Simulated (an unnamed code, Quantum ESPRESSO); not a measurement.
# CsH (Pm-3m): what a setting does to the phonons, part 2 of 5

Wanted: convergence of the phonon frequencies of CsH (Pm-3m).

Quantum ESPRESSO 7.5; DFT LDA, scalar-relativistic, plane waves, JTH PAW pseudopotentials.

So far. Step 2 (A probe with smearing): A gap of 2.3 eV opens on this mesh, so the crystal is taken as an insulator; the start stands at -2.1 GPa. Step 4 (Ground state): The cell stands at 0.16 GPa, close enough for phonons. The relaxed cell has a = 3.625 Å (conventional setting).

## 5. Linear response at Γ

At q = 0 one unit cell holds all displacements; symmetry groups them into irreducible representations that are solved one by one. The response to a field gives ε∞ and the Born charges, which polar modes need.

Input file ph.in:

```
phonons
&INPUTPH
  prefix = 'x'
  outdir = './tmp'
  fildyn = 'g.dyn'
  tr2_ph = 1.0d-18
  epsil  = .true.
/
0.000000000 0.000000000 0.000000000
```

Run with:

```sh
OMP_NUM_THREADS=1 mpirun -n 2 ph.x -nk 2 -in ph.in > ph.out
```

What it wrote:

```text
[banners, grids, parts of the stress and lines that vanish by symmetry left out]
[banner, memory and clock lines left out]
Program PHONON v.7.5

     ./tmp/x.save/

     file Cs.upf: wavefunction(s)  6S 0P 5D 0D renormalized
     file H.upf: wavefunction(s)  1S 0S 0P renormalized

     IMPORTANT: XC functional enforced from input :
     Exchange-correlation= PW
                           (   1   4   0   0   0   0   0)
     Any further DFT definition will be discarded
     Please, verify this is what you really want

     G-vector sticks info

     Check: negative core charge=   -0.000014
     Reading collected, re-writing distributed wavefunctions in ./tmp/

     Number and degeneracy of irreps per q-point
       N         xq(1)         xq(2)         xq(3)   N irreps
       1   0.000000000   0.000000000   0.000000000       2
        3   3

     Calculation of q =    0.0000000   0.0000000   0.0000000

     phonons

     bravais-lattice index     =            1
     lattice parameter (alat)  =       6.8500  a.u.
     unit-cell volume          =     321.4152 (a.u.)^3
     number of atoms/cell      =            2
     number of atomic types    =            2
     kinetic-energy cut-off    =      40.0000  Ry
     charge density cut-off    =     200.0000  Ry
     convergence threshold     =      1.0E-18
     beta                      =       0.7000
     number of iterations used =            4
     Exchange-correlation= PW
                           (   1   4   0   0   0   0   0)

     celldm(1)=    6.84997  celldm(2)=    0.00000  celldm(3)=    0.00000
     celldm(4)=    0.00000  celldm(5)=    0.00000  celldm(6)=    0.00000

     crystal axes: (cart. coord. in units of alat)
               a(1) = (  1.0000  0.0000  0.0000 )
               a(2) = (  0.0000  1.0000  0.0000 )
               a(3) = (  0.0000  0.0000  1.0000 )

     reciprocal axes: (cart. coord. in units 2 pi/alat)
               b(1) = (  1.0000  0.0000  0.0000 )
               b(2) = (  0.0000  1.0000  0.0000 )
               b(3) = (  0.0000  0.0000  1.0000 )

     Atoms inside the unit cell:

     Cartesian axes

     site n.  atom      mass           positions (alat units)
        1  Cs    132.9055   tau(    1) = (    0.00000    0.00000    0.00000  )
        2  H       1.0080   tau(    2) = (    0.50000    0.50000    0.50000  )

     Computing dynamical matrix for
                    q = (   0.0000000   0.0000000   0.0000000 )

     49 Sym.Ops. (with q -> -q+G )

     G cutoff =  237.7102  (  15419 G-vectors)     FFT grid: ( 32, 32, 32)
     G cutoff =  190.1682  (  11067 G-vectors)  smooth grid: ( 27, 27, 27)
     number of k points=    20
                       cart. coord. in units 2pi/alat
        k(    1) = (   0.0000000   0.0000000   0.0000000), wk =   0.0092593
        k(    2) = (   0.0000000   0.0000000   0.1666667), wk =   0.0555556
        k(    3) = (   0.0000000   0.0000000   0.3333333), wk =   0.0555556
        [... further k-points left out ...]

     PseudoPot. # 1 for Cs read from file:
     ./pseudo/Cs.upf
     Pseudo is Projector augmented-wave + core cor, Zval =  9.0
     Shape of augmentation charge: SINC**2
     Using radial grid of 1098 points,  6 beta functions with:
                l(1) =   0
                l(2) =   0
                l(3) =   1
                l(4) =   1
                l(5) =   2
                l(6) =   2
     Q(r) pseudized with 0 coefficients

     PseudoPot. # 2 for H  read from file:
     ./pseudo/H.upf
     Pseudo is Projector augmented-wave + core cor, Zval =  1.0
     Shape of augmentation charge: SINC**2
     Using radial grid of  777 points,  3 beta functions with:
                l(1) =   0
                l(2) =   0
                l(3) =   1
     Q(r) pseudized with 0 coefficients

     Mode symmetry, O_h (m-3m)  point group:

     Electric field:
     Dielectric constant
     Born effective charges as d Force / d E

     Atomic displacements:
     There are    2 irreducible representations

     Representation     1      3 modes -  To be done

     Representation     2      3 modes -  To be done

     Alpha used in Ewald sum =   2.1000

     Electric Fields Calculation

      thresh= 1.000E-02 alpha_mix =  0.700 |ddv_scf|^2 =  1.360E-07

      thresh= 3.687E-05 alpha_mix =  0.700 |ddv_scf|^2 =  1.152E-08

      thresh= 1.073E-05 alpha_mix =  0.700 |ddv_scf|^2 =  1.809E-10

      thresh= 1.345E-06 alpha_mix =  0.700 |ddv_scf|^2 =  6.160E-12

      thresh= 2.482E-07 alpha_mix =  0.700 |ddv_scf|^2 =  1.944E-14

      thresh= 1.394E-08 alpha_mix =  0.700 |ddv_scf|^2 =  1.804E-17

      thresh= 4.247E-10 alpha_mix =  0.700 |ddv_scf|^2 =  6.901E-19

     End of electric fields calculation

          Dielectric constant in cartesian axis

          (       4.306123335       0.000000000       0.000000000 )
          (       0.000000000       4.306123335       0.000000000 )
          (       0.000000000       0.000000000       4.306123335 )

          Effective charges (d Force / dE) in cartesian axis without acoustic sum rule applied (asr)

           atom    1  Cs    Mean Z*:        1.17622
      Ex  (        1.17622        0.00000        0.00000 )
      Ey  (        0.00000        1.17622        0.00000 )
      Ez  (        0.00000        0.00000        1.17622 )
           atom    2  H     Mean Z*:       -1.18027
      Ex  (       -1.18027        0.00000        0.00000 )
      Ey  (        0.00000       -1.18027        0.00000 )
      Ez  (        0.00000        0.00000       -1.18027 )

          Effective charges Sum: Mean:       -0.00404
             -0.00404        0.00000        0.00000
              0.00000       -0.00404        0.00000
              0.00000        0.00000       -0.00404

          Effective charges (d Force / dE) in cartesian axis with asr applied:
           atom    1  Cs    Mean Z*:        1.17824
      E*x (        1.17824        0.00000        0.00000 )
      E*y (        0.00000        1.17824        0.00000 )
      E*z (        0.00000        0.00000        1.17824 )
           atom    2  H     Mean Z*:       -1.17824
      E*x (       -1.17824        0.00000        0.00000 )
      E*y (        0.00000       -1.17824        0.00000 )
      E*z (        0.00000        0.00000       -1.17824 )

     Representation #   1 modes #   1   2   3

     Self-consistent Calculation

      thresh= 1.000E-02 alpha_mix =  0.700 |ddv_scf|^2 =  1.068E-08

      thresh= 1.033E-05 alpha_mix =  0.700 |ddv_scf|^2 =  3.025E-10

      thresh= 1.739E-06 alpha_mix =  0.700 |ddv_scf|^2 =  1.441E-11

      thresh= 3.796E-07 alpha_mix =  0.700 |ddv_scf|^2 =  1.233E-13

      thresh= 3.511E-08 alpha_mix =  0.700 |ddv_scf|^2 =  9.653E-16

      thresh= 3.107E-09 alpha_mix =  0.700 |ddv_scf|^2 =  9.879E-18

      thresh= 3.143E-10 alpha_mix =  0.700 |ddv_scf|^2 =  8.312E-20

     End of self-consistent calculation

     Convergence has been achieved

     Representation #   2 modes #   4   5   6

     Self-consistent Calculation

      thresh= 1.000E-02 alpha_mix =  0.700 |ddv_scf|^2 =  3.252E-07

      thresh= 5.702E-05 alpha_mix =  0.700 |ddv_scf|^2 =  1.882E-08

      thresh= 1.372E-05 alpha_mix =  0.700 |ddv_scf|^2 =  5.454E-10

      thresh= 2.335E-06 alpha_mix =  0.700 |ddv_scf|^2 =  1.764E-11

      thresh= 4.200E-07 alpha_mix =  0.700 |ddv_scf|^2 =  6.522E-14

      thresh= 2.554E-08 alpha_mix =  0.700 |ddv_scf|^2 =  2.908E-17

      thresh= 5.392E-10 alpha_mix =  0.700 |ddv_scf|^2 =  1.260E-18

      thresh= 1.122E-10 alpha_mix =  0.700 |ddv_scf|^2 =  3.697E-20

     End of self-consistent calculation

     Convergence has been achieved

     Number of q in the star =    1
     List of q in the star:
          1   0.000000000   0.000000000   0.000000000

          Dielectric constant in cartesian axis

          (       4.306123335       0.000000000       0.000000000 )
          (       0.000000000       4.306123335       0.000000000 )
          (       0.000000000       0.000000000       4.306123335 )

          Effective charges (d Force / dE) in cartesian axis without acoustic sum rule applied (asr)

           atom    1  Cs    Mean Z*:        1.17622
      Ex  (        1.17622        0.00000        0.00000 )
      Ey  (        0.00000        1.17622        0.00000 )
      Ez  (        0.00000        0.00000        1.17622 )
           atom    2  H     Mean Z*:       -1.18027
      Ex  (       -1.18027        0.00000        0.00000 )
      Ey  (        0.00000       -1.18027        0.00000 )
      Ez  (        0.00000        0.00000       -1.18027 )

          Effective charges Sum: Mean:       -0.00404
             -0.00404        0.00000        0.00000
              0.00000       -0.00404        0.00000
              0.00000        0.00000       -0.00404

          Effective charges (d Force / dE) in cartesian axis with asr applied:
           atom    1  Cs    Mean Z*:        1.17824
      E*x (        1.17824        0.00000        0.00000 )
      E*y (        0.00000        1.17824        0.00000 )
      E*z (        0.00000        0.00000        1.17824 )
           atom    2  H     Mean Z*:       -1.17824
      E*x (       -1.17824        0.00000        0.00000 )
      E*y (        0.00000       -1.17824        0.00000 )
      E*z (        0.00000        0.00000       -1.17824 )

     Diagonalizing the dynamical matrix

     q = (    0.000000000   0.000000000   0.000000000 )

 **************************************************************************
     freq (    1) =       0.148300 [THz] =       4.946746 [cm-1]
     freq (    2) =       0.148300 [THz] =       4.946746 [cm-1]
     freq (    3) =       0.148300 [THz] =       4.946746 [cm-1]
     freq (    4) =      12.886494 [THz] =     429.847161 [cm-1]
     freq (    5) =      12.886494 [THz] =     429.847161 [cm-1]
     freq (    6) =      12.886494 [THz] =     429.847161 [cm-1]
 **************************************************************************

     Mode symmetry, O_h (m-3m)  point group:

     freq (   1-   3) =          4.9  [cm-1]   --> T_1u G_15  G_4- I
     freq (   4-   6) =        429.8  [cm-1]   --> T_1u G_15  G_4- I
```

Numbers from this step:

- miss of the charge sum rule: 0.004050 e
- largest acoustic frequency at the zone centre before the sum rule: 4.95 cm⁻¹
- highest optical zone-centre mode (no LO-TO term): 429.9 cm⁻¹
- lowest optical zone-centre mode: 429.9 cm⁻¹
- mean high-frequency dielectric constant: 4.306
- largest Born charge in size (third of the trace): 1.180 e

Optical modes; normalised displacements of the dynamical-matrix file. Modes at Γ, with each element's share of the kinetic energy:

```csv
mode,frequency (cm⁻¹),symmetry,Cs %,H %
1,429.8,T1u,1,99
2,429.8,T1u,1,99
3,429.8,T1u,1,99
```

Displacements in mode 3 (429.8 cm⁻¹), the largest set to 1:
```
Cs1  0.00  0.00 -0.01
H2   0.00  0.00  1.00
```

Born charge (rows field, columns displacement), before the sum rule (e), principal values of the symmetric part by kind of site:

```csv
atom,atoms with these values,low,middle,high,mean
Cs1,1,1.18,1.18,1.18,1.18
H2,1,-1.18,-1.18,-1.18,-1.18
```

In full for H2:

```
-1.18  0.00  0.00
 0.00 -1.18  0.00
 0.00  0.00 -1.18
```

High-frequency dielectric tensor:

```
4.31 0.00 0.00
0.00 4.31 0.00
0.00 0.00 4.31
```

The acoustic modes at Γ come out as far as 5.0 cm⁻¹ from zero, where they should vanish, a small numerical error; the Born charges miss their sum rule by 0.0040 e, which is good.

## 6. Zone-centre analysis

A rigid shift of the crystal must cost nothing, but grids and finite bases break this; the acoustic sum rule is imposed before the matrix is diagonalised again. With Born charges the intensities follow, and the static dielectric tensor.

Input file dynmat.in:

```
&INPUT
  fildyn = 'g.dyn'
  asr    = 'simple'
  lperm  = .true.
/
```

Run with:

```sh
dynmat.x -in dynmat.in > dynmat.out
```

What it wrote:

```text
[banner, memory and clock lines left out]
Program DYNMAT v.7.5

     Reading Dynamical Matrix from file g.dyn
     ...Force constants read
     ...epsilon and Z* read
     A direction for q was not specified:TO-LO splitting will be absent

     Polarizability (A^3 units)
     multiply by 0.475728 for Clausius-Mossotti correction
        12.530806    0.000000    0.000000
         0.000000   12.530806    0.000000
         0.000000    0.000000   12.530806

     IR activities are in (D/A)^2/amu units

# mode   [cm-1]    [THz]      IR
    1     -0.00   -0.0000    0.0000
    2      0.00    0.0000    0.0000
    3      0.00    0.0000    0.0000
    4    429.83   12.8860   32.0155
    5    429.83   12.8860   32.0155
    6    429.83   12.8860   32.0155

Electronic dielectric permittivity tensor (relative, adimensional)
         4.306123    0.000000    0.000000
         0.000000    4.306123    0.000000
         0.000000    0.000000    4.306123

 ... with zone-center polar mode contributions
        12.065941    0.000000    0.000000
         0.000000   12.065941    0.000000
         0.000000    0.000000   12.065941
```

Read from the output:

```yaml
highest_optical_zone_centre_mode_no_lo_to_term: 429.8 cm⁻¹
lowest_optical_zone_centre_mode: 429.8 cm⁻¹
mean_static_dielectric_constant: 12.07
```

Zone-centre frequencies as printed; negative means imaginary. Modes:

```csv
mode,frequency (cm⁻¹)
1,0
2,0
3,0
4,429.8
5,429.8
6,429.8
```

Degenerate modes summed, no LO-TO term. Infrared lines, with heights relative to the strongest:

```csv
position (cm⁻¹),lines merged,label,"IR intensity, relative"
430,3,T1u,100
```

Static dielectric tensor (ions relaxed, fixed cell):

```
12.07  0.00  0.00
 0.00 12.07  0.00
 0.00  0.00 12.07
```

The rule moves no optical mode by more than 0.1 cm⁻¹.

## 7. The LO-TO splitting (1 0 0)

A longitudinal polar mode sets up a macroscopic field that stiffens it; the term hangs on the direction from which q goes to zero.

Input file dynmat.in:

```
&INPUT
  fildyn = 'g.dyn'
  asr    = 'simple'
  q(1)   = 1.0
  q(2)   = 0.0
  q(3)   = 0.0
/
```

Run with:

```sh
dynmat.x -in dynmat.in > dynmat.out
```

What it wrote:

```text
[banner, memory and clock lines left out]
Program DYNMAT v.7.5

     Reading Dynamical Matrix from file g.dyn
     ...Force constants read
     ...epsilon and Z* read

     Polarizability (A^3 units)
     multiply by 0.475728 for Clausius-Mossotti correction
        12.530806    0.000000    0.000000
         0.000000   12.530806    0.000000
         0.000000    0.000000   12.530806

     IR activities are in (D/A)^2/amu units

# mode   [cm-1]    [THz]      IR
    1     -0.00   -0.0000    0.0000
    2      0.00    0.0000    0.0000
    3      0.00    0.0000    0.0000
    4    429.83   12.8860   32.0155
    5    429.83   12.8860   32.0155
    6    719.50   21.5702   32.0155
```

Numbers from this step:

| Property | Result |
| --- | --- |
| highest mode moved by the LO-TO term | 719.5 cm⁻¹ |

Zone-centre frequencies as printed; negative means imaginary. Modes:

```csv
mode,frequency (cm⁻¹)
1,0
2,0
3,0
4,429.8
5,429.8
6,719.5
```

The field moves one mode, from 430 to 720 cm⁻¹; the others stay.

## 8. Linear response at Γ, tr2_ph 1e-08

tr2_ph bounds the squared change of the induced potential; errors in the frequencies go with its root.

It starts from a fresh copy of the ground state of step 4.

Input file ph.in:

```
phonons
&INPUTPH
  prefix = 'x'
  outdir = './tmp'
  fildyn = 's.dyn'
  tr2_ph = 1.0d-08
  epsil  = .true.
/
0.000000000 0.000000000 0.000000000
```

Run with:

```sh
OMP_NUM_THREADS=1 mpirun -n 2 ph.x -nk 2 -in ph.in > ph.out
```

What it wrote:

```text
[banners, grids, parts of the stress and lines that vanish by symmetry left out]
[banner, memory and clock lines left out]
Program PHONON v.7.5

[...]
Exchange-correlation= PW
                           (   1   4   0   0   0   0   0)
[...]
kinetic-energy cut-off    =      40.0000  Ry
     charge density cut-off    =     200.0000  Ry
     convergence threshold     =      1.0E-08
[...]
Exchange-correlation= PW
                           (   1   4   0   0   0   0   0)
[...]
q = (   0.0000000   0.0000000   0.0000000 )
     49 Sym.Ops. (with q -> -q+G )
     G cutoff =  237.7102  (  15419 G-vectors)     FFT grid: ( 32, 32, 32)
     G cutoff =  190.1682  (  11067 G-vectors)  smooth grid: ( 27, 27, 27)
     number of k points=    20
[...]
Mode symmetry, O_h (m-3m)  point group:
[...]
Dielectric constant
[...]
End of electric fields calculation
          Dielectric constant in cartesian axis
[...]
Ey  (        0.00000        1.11352        0.00000 )
      Ez  (        0.00000        0.00000        1.11352 )
           atom    2  H     Mean Z*:       -1.20691
      Ex  (       -1.20691        0.00000        0.00000 )
      Ey  (        0.00000       -1.20691        0.00000 )
      Ez  (        0.00000        0.00000       -1.20691 )
          Effective charges Sum: Mean:       -0.09339
[...]
Effective charges (d Force / dE) in cartesian axis with asr applied:
           atom    1  Cs    Mean Z*:        1.16021
[...]
atom    2  H     Mean Z*:       -1.16021
[...]
q = (    0.000000000   0.000000000   0.000000000 )
[...]
freq (    1) =      -8.850505 [THz] =    -295.221076 [cm-1]
     freq (    2) =      -8.850505 [THz] =    -295.221076 [cm-1]
     freq (    3) =      -8.850505 [THz] =    -295.221076 [cm-1]
     freq (    4) =      10.300197 [THz] =     343.577575 [cm-1]
     freq (    5) =      10.300197 [THz] =     343.577575 [cm-1]
     freq (    6) =      10.300197 [THz] =     343.577575 [cm-1]
[...]
Mode symmetry, O_h (m-3m)  point group:
     freq (   1-   3) =       -295.2  [cm-1]   --> T_1u G_15  G_4- I
     freq (   4-   6) =        343.6  [cm-1]   --> T_1u G_15  G_4- I
```

## 9. Zone-centre response, tr2_ph 1e-10

It starts from a fresh copy of the ground state of step 4.

Edit ph.in of step 8 so:

```diff
@@ -5,3 +5,3 @@
   fildyn = 's.dyn'
-  tr2_ph = 1.0d-08
+  tr2_ph = 1.0d-10
   epsil  = .true.
```

What it wrote:

```text
[banners, grids, parts of the stress and lines that vanish by symmetry left out]
[banner, memory and clock lines left out]
Program PHONON v.7.5

[...]
Exchange-correlation= PW
                           (   1   4   0   0   0   0   0)
[...]
kinetic-energy cut-off    =      40.0000  Ry
     charge density cut-off    =     200.0000  Ry
     convergence threshold     =      1.0E-10
[...]
Exchange-correlation= PW
                           (   1   4   0   0   0   0   0)
[...]
q = (   0.0000000   0.0000000   0.0000000 )
     49 Sym.Ops. (with q -> -q+G )
     G cutoff =  237.7102  (  15419 G-vectors)     FFT grid: ( 32, 32, 32)
     G cutoff =  190.1682  (  11067 G-vectors)  smooth grid: ( 27, 27, 27)
     number of k points=    20
[...]
Mode symmetry, O_h (m-3m)  point group:
[...]
Dielectric constant
[...]
End of electric fields calculation
          Dielectric constant in cartesian axis
[...]
Ey  (        0.00000        1.17030        0.00000 )
      Ez  (        0.00000        0.00000        1.17030 )
           atom    2  H     Mean Z*:       -1.18129
      Ex  (       -1.18129        0.00000        0.00000 )
      Ey  (        0.00000       -1.18129        0.00000 )
      Ez  (        0.00000        0.00000       -1.18129 )
          Effective charges Sum: Mean:       -0.01099
[...]
Effective charges (d Force / dE) in cartesian axis with asr applied:
           atom    1  Cs    Mean Z*:        1.17580
[...]
atom    2  H     Mean Z*:       -1.17580
[...]
q = (    0.000000000   0.000000000   0.000000000 )
[...]
freq (    1) =       0.936412 [THz] =      31.235350 [cm-1]
     freq (    2) =       0.936412 [THz] =      31.235350 [cm-1]
     freq (    3) =       0.936412 [THz] =      31.235350 [cm-1]
     freq (    4) =       9.673148 [THz] =     322.661478 [cm-1]
     freq (    5) =       9.673148 [THz] =     322.661478 [cm-1]
     freq (    6) =       9.673148 [THz] =     322.661478 [cm-1]
[...]
Mode symmetry, O_h (m-3m)  point group:
     freq (   1-   3) =         31.2  [cm-1]   --> T_1u G_15  G_4- I
     freq (   4-   6) =        322.7  [cm-1]   --> T_1u G_15  G_4- I
```

(Part 2 of 5 ends here.)

[Host names and launcher messages were left out of these logs when they were recorded.]

[Logs are printed without paths, hosts, clocks, repeated set-up lines and the standing remarks that a program may print on its own settings, such as how far it seeks lower states.]

[Hosts, paths, dates, database ids (printed as entryN), source tags and the programs' standing remarks are cut or masked in the printed files.]
